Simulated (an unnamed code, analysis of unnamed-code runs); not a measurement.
# Li3As (P6_3/mmc), H_i hop between interstitial places: barriers by charge state

Aim: compare the barrier of one jump in Li3As (P6_3/mmc) across charge states. The case: H_i hop between interstitial places, in a cell of 32 host atoms with 1 H put in.

Calculated with analysis of the unnamed code runs 0.2.0; migration barriers of one hop by charge state from climbing-image bands, PBEsol; no image-charge correction, which largely cancels along a path.

### Step 1. The starting structure

The cell holds 33 atoms: 24 Li, 8 As and 1 H. Cell: a = 10.769 Å, b = 10.769 Å, c = 8.859 Å, α = 128.8°, β = 128.8°, γ = 88.3°. It derives from Li3As (space group P6_3/mmc). Nearest the centre at fractional (0.500, 0.500, 1.000): H33 at 0.68 Å, Li4 at 1.93 Å, Li5 at 1.93 Å, Li13 at 2.58 Å, Li15 at 2.58 Å, Li16 at 2.58 Å, Li21 at 2.58 Å, Li22 at 2.58 Å.

Structure file:

```xyz
33
Lattice="-6.4935 3.7491 7.7292 6.4935 -3.7491 7.7292 2.1645 3.7491 -7.7292" Properties=species:S:1:pos:R:3 pbc="T T T"
Li    0.0000    0.0000    1.9323
Li    4.3290    0.0000    1.9323
Li   -2.1645    3.7491    1.9323
Li    0.0000    0.0000    9.6615
Li    0.0000    0.0000    5.7969
Li    4.3290    0.0000    5.7969
Li   -2.1645    3.7491    5.7969
Li    0.0000    0.0000   13.5261
Li    2.1645   -1.2497    4.5188
Li    6.4935   -1.2497    4.5188
Li    0.0000    2.4994    4.5188
Li    2.1645   -1.2497   12.2479
Li    2.1645    1.2497    0.6542
Li    4.3290   -2.4994    8.3833
Li   -2.1645    1.2497    8.3833
Li    2.1645    1.2497    8.3833
Li   -2.1645    1.2497    3.2104
Li    2.1645    1.2497    3.2104
Li   -4.3290    4.9987    3.2104
Li   -2.1645    1.2497   10.9396
Li    0.0000    2.4994   -0.6542
Li    2.1645   -1.2497    7.0750
Li   -4.3290    2.4994    7.0750
Li    0.0000    2.4994    7.0750
As    0.0000    2.4994    1.9323
As    2.1645   -1.2497    9.6615
As   -4.3290    2.4994    9.6615
As    0.0000    2.4994    9.6615
As    2.1645    1.2497   -1.9323
As    4.3290   -2.4994    5.7969
As   -2.1645    1.2497    5.7969
As    2.1645    1.2497    5.7969
H     1.8236    3.1585    0.0000
```

The cell's shortest repeat is 8.7 Å.

### Step 2. The bands

Climbing-image bands with the unnamed code at one point at (¼, ¼, ¼), on 4 threads of Arm Neoverse V1, shared host:

```csv
charge,moment (μB),images,iterations,energies along the band (eV),time
+1,0,3,12,"0.00, 0.27, 0.88, 0.28, 0.00",2.3 min
0,1,3,15,"0.00, 0.06, 0.05, 0.04, 0.00",8.1 min
```

### Step 3. Barriers and rates

Arrhenius rates with an assumed prefactor of 1e13 per second. Hop rate against temperature:

```csv
temperature (K),charge +1 (1/s),"charge +0, moment 1 (1/s)"
200,5.8e-10,3.2e11
300,0.0151,1.0e12
400,76.5,1.8e12
600,3.9e5,3.2e12
800,2.8e7,4.2e12
1000,3.6e8,5.0e12
```

### Step 4. Results

```
barrier at charge plus 1  : 0.88 eV
barrier at charge 0, 1 μB : 0.06 eV
```

**Reading.** The barrier is lowest at charge 0 (0.06 eV) and highest at +1 (0.88 eV). No image-charge correction is applied. The order of the top as a saddle was not checked for all atoms, so a bent path could be lower. Limits: one k-point off the zone centre stands for the whole zone; periodic copies of the defect are only 8.7 Å apart.

[Logs are printed without paths, hosts, clocks, repeated set-up lines and the standing remarks that a program may print on its own settings, such as how far it seeks lower states.]

[Hosts, paths, dates, database ids (printed as entryN), source tags and the programs' standing remarks are cut or masked in the printed files.]
